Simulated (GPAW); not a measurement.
# How the form of the self-energy moves the gap of InF3 (R-3c)

Wanted: the gap of InF3 (R-3c) under several approximations, with cost.

Program: GPAW 26.7.0. Level of theory: LDA and many-body steps on it, plane waves. Results are calculated unless marked as measured.

Report form: the programs' logs are mostly left out.

## (1) The structure

It takes space group R-3c (No. 167, trigonal). Conventional cell: a = 5.204 Å, b = 5.204 Å, c = 14.723 Å, α = 90.00°, β = 90.00°, γ = 120.00°. Nearest to In lie 6 F at 2.08 Å. Nearest to F lie 2 In at 2.08 Å. Farther neighbours and most contacts between anions are not listed.

Structure file:

```cif
data_structure
_symmetry_space_group_name_H-M 'R-3c:H'
_symmetry_Int_Tables_number 167
_cell_length_a 5.2043
_cell_length_b 5.2043
_cell_length_c 14.7225
_cell_angle_alpha 90.000
_cell_angle_beta 90.000
_cell_angle_gamma 120.000
_cell_volume 345.33
loop_
_atom_site_label
_atom_site_type_symbol
_atom_site_symmetry_multiplicity
_atom_site_Wyckoff_symbol
_atom_site_fract_x
_atom_site_fract_y
_atom_site_fract_z
_atom_site_occupancy
In1 In 6 b 0.66667 0.33333 0.33333 1
F1 F 18 e 0.64571 0.64571 0.25000 1
```

The cell and positions are those that the Materials Project relaxed with its own functionals (PBE, PBE+U or r2SCAN), kept fixed.

## (2) Empty states on the mesh, 4×4×4 mesh, 146 bands

This step: GPAW 26.7.0; DFT, LDA, plane waves, PAW.

The sums over transitions need many empty states on a uniform mesh; this step solves for them.

Input file run.py:

```python
import json
import numpy as np
from gpaw.mpi import world
from gpaw import GPAW

calc = GPAW('gs.gpw').fixed_density(kpts={'size': (4, 4, 4), 'gamma': True},
    nbands=170,
    convergence={'bands': 146},
    txt='nscf.txt')
calc.write('full.gpw', mode='all')
res = {}
kpts = calc.get_ibz_k_points()
res['kpts'] = kpts
res['eigenvalues'] = [calc.get_eigenvalues(kpt=k) for k in range(len(kpts))]
res['n_electrons'] = calc.get_number_of_electrons()

if world.rank == 0:
    with open('result.json', 'w') as f:
        json.dump(res, f, default=lambda x: x.tolist())
```

The run is started by

```console
$ mpirun -n 8 gpaw python run.py
```

Run time: 72 s. Hardware: 8 MPI ranks of Intel Xeon Platinum 8259CL at 2.50GHz (Skylake/Cascade Lake), shared host; peak memory 2.4 GiB.

This step gave:

* gap: 4.001 eV
* k of the valence top: 0.5, 0.5, 0
* k of the conduction bottom: 0, 0, 0
* least direct gap: 4.036 eV
* k points computed: 14
* lowest point of the top converged band, above the valence top: 56.6964 eV

On this mesh the gap is 4.001 eV.

## (3) G0W0, Godby-Needs plasmon pole

G0W0 replaces the xc potential by the self-energy, built once from these orbitals. Only a window of levels is corrected, while the sums run over the empty bands that the input names.

This step: G0W0 with a vertex from the rALDA kernel on LDA, plane waves, PAW.

Input file run.py:

```python
import json
import numpy as np
from gpaw.mpi import world
from gpaw.response.g0w0 import G0W0

gw = G0W0('full.gpw',
    filename='gw',
    kpts=[0, 11],
    bands=(32, 36),
    ecut=65,
    nbands=136,
    integrate_gamma='WS',
    ppa=True,
    xc='rALDA',
    fxc_mode=None,
    fxc_modes=['GWP', 'GWS', 'GWG'],
    do_GW_too=True)
gw.calculate()
res = {mode: {k: v for k, v in r.items() if k != 'sigma_eskwn'}
       for mode, r in gw.all_results.items()}

if world.rank == 0:
    with open('result.json', 'w') as f:
        json.dump(res, f, default=lambda x: x.tolist())
```

The run is started by

```console
$ mpirun -n 8 gpaw python run.py
```

Wall time 15 min (8 MPI ranks); peak memory 16 GiB.

Numbers from this step:

* gap with the vertex in the polarisability: 7.380 eV
* gap with the vertex in the self-energy: 8.027 eV
* gap with the vertex in both: 7.798 eV
* G0W0 gap on the points computed: 7.646 eV
* least direct G0W0 gap on the computed points: 7.785 eV
* Z at the valence top: 0.8081
* Z at the conduction bottom: 0.8701
* starting gap on the mesh: 4.001 eV
* k of the valence top: 0.5, 0.5, 0
* k of the conduction bottom: 0, 0, 0

The gap on the mesh goes from 4.00 eV to 7.65 eV, a correction of +3.65 eV.

## (4) G0W0 with rALDA vertex

run.py: that of step 3 with these lines changed.

```diff
@@ -9,4 +9,4 @@
     bands=(32, 36),
-    ecut=65,
-    nbands=136,
+    ecut=39,
+    nbands=63,
     integrate_gamma='WS',
@@ -14,5 +14,3 @@
     xc='rALDA',
-    fxc_mode=None,
-    fxc_modes=['GWP', 'GWS', 'GWG'],
-    do_GW_too=True)
+    fxc_mode='GWG')
 gw.calculate()
```

The run is started by

```console
$ mpirun -n 8 gpaw python run.py
```

Elapsed: 4.1 min, on 8 MPI ranks; peak memory 9.8 GiB.

This step gave:

| Property | Result |
| --- | --- |
| quasiparticle gap on the points computed | 8.688 eV |
| least direct quasiparticle gap on the computed points | 8.860 eV |
| Z at the valence top | 0.8090 |
| Z at the conduction bottom | 0.8751 |
| starting gap on the mesh | 4.001 eV |
| k of the valence top | 0.5, 0.5, 0 |
| k of the conduction bottom | 0, 0, 0 |

Against G0W0 in GPAW (4×4×4 mesh, 136 bands, screening to 65 eV, Godby-Needs plasmon pole), the gap moves by +1.042 eV.

## (5) Side by side

Times are wall times on 8 MPI ranks of Intel Xeon Platinum 8259CL at 2.50GHz (Skylake/Cascade Lake), shared host, good to a factor of about two.

| run | mesh | bands | screening cutoff (eV) | DFT gap (eV) | gap on the mesh (eV) | direct (eV) | time |
| --- | --- | --- | --- | --- | --- | --- | --- |
| G0W0, Godby-Needs plasmon pole | 4×4×4 | 136 | 65 | 4.001 | 7.646 | 7.785 | 15 min |
| G0W0 with rALDA vertex | 4×4×4 | 63 | 39 | 4.001 | 8.688 | 8.860 | 4.1 min |

## (6) Outcome

```json
{
 "G0W0, Godby-Needs plasmon pole": "7.646 eV",
 "G0W0 with rALDA vertex": "8.688 eV",
 "known limits": "not at the basis limit; no spin-orbit coupling"
}
```

**Reading.** G0W0 with rALDA vertex: +1.042 eV against G0W0, Godby-Needs plasmon pole, at other bands or cutoff, so not like for like. With the rALDA kernel as a vertex the gap is 7.38 eV (in the polarisability), 8.03 eV (in the self-energy) and 7.80 eV (in both), against 7.65 eV without. Bands and cutoff are finite, so the gap is not at the basis limit. The miss can reach some tenths of an eV and take either sign; the mesh is an error of its own. These stock PAW sets were not made for GW. In the G0W0 runs levels were corrected at 2 k points alone, so a gap called «on the mesh» is the least over those, and an edge elsewhere would be missed. Mesh or cutoff lie under what a gap needs, so these runs test behaviour and cost; their gaps are not to be quoted. The many-body steps are scalar-relativistic: spin-orbit coupling is not in them.

[Paths, hosts, dates, memory and timing lines, banners, echoed tables and standing remarks are left out of the program output.]

[Logs are printed without paths, hosts, clocks, repeated set-up lines and the standing remarks that a program may print on its own settings, such as how far it seeks lower states.]

[Runs of the session that timed out or met a known fault of the program may be left out.]

[Hosts, paths, dates, database ids (printed as entryN), source tags and the programs' standing remarks are cut or masked in the printed files.]
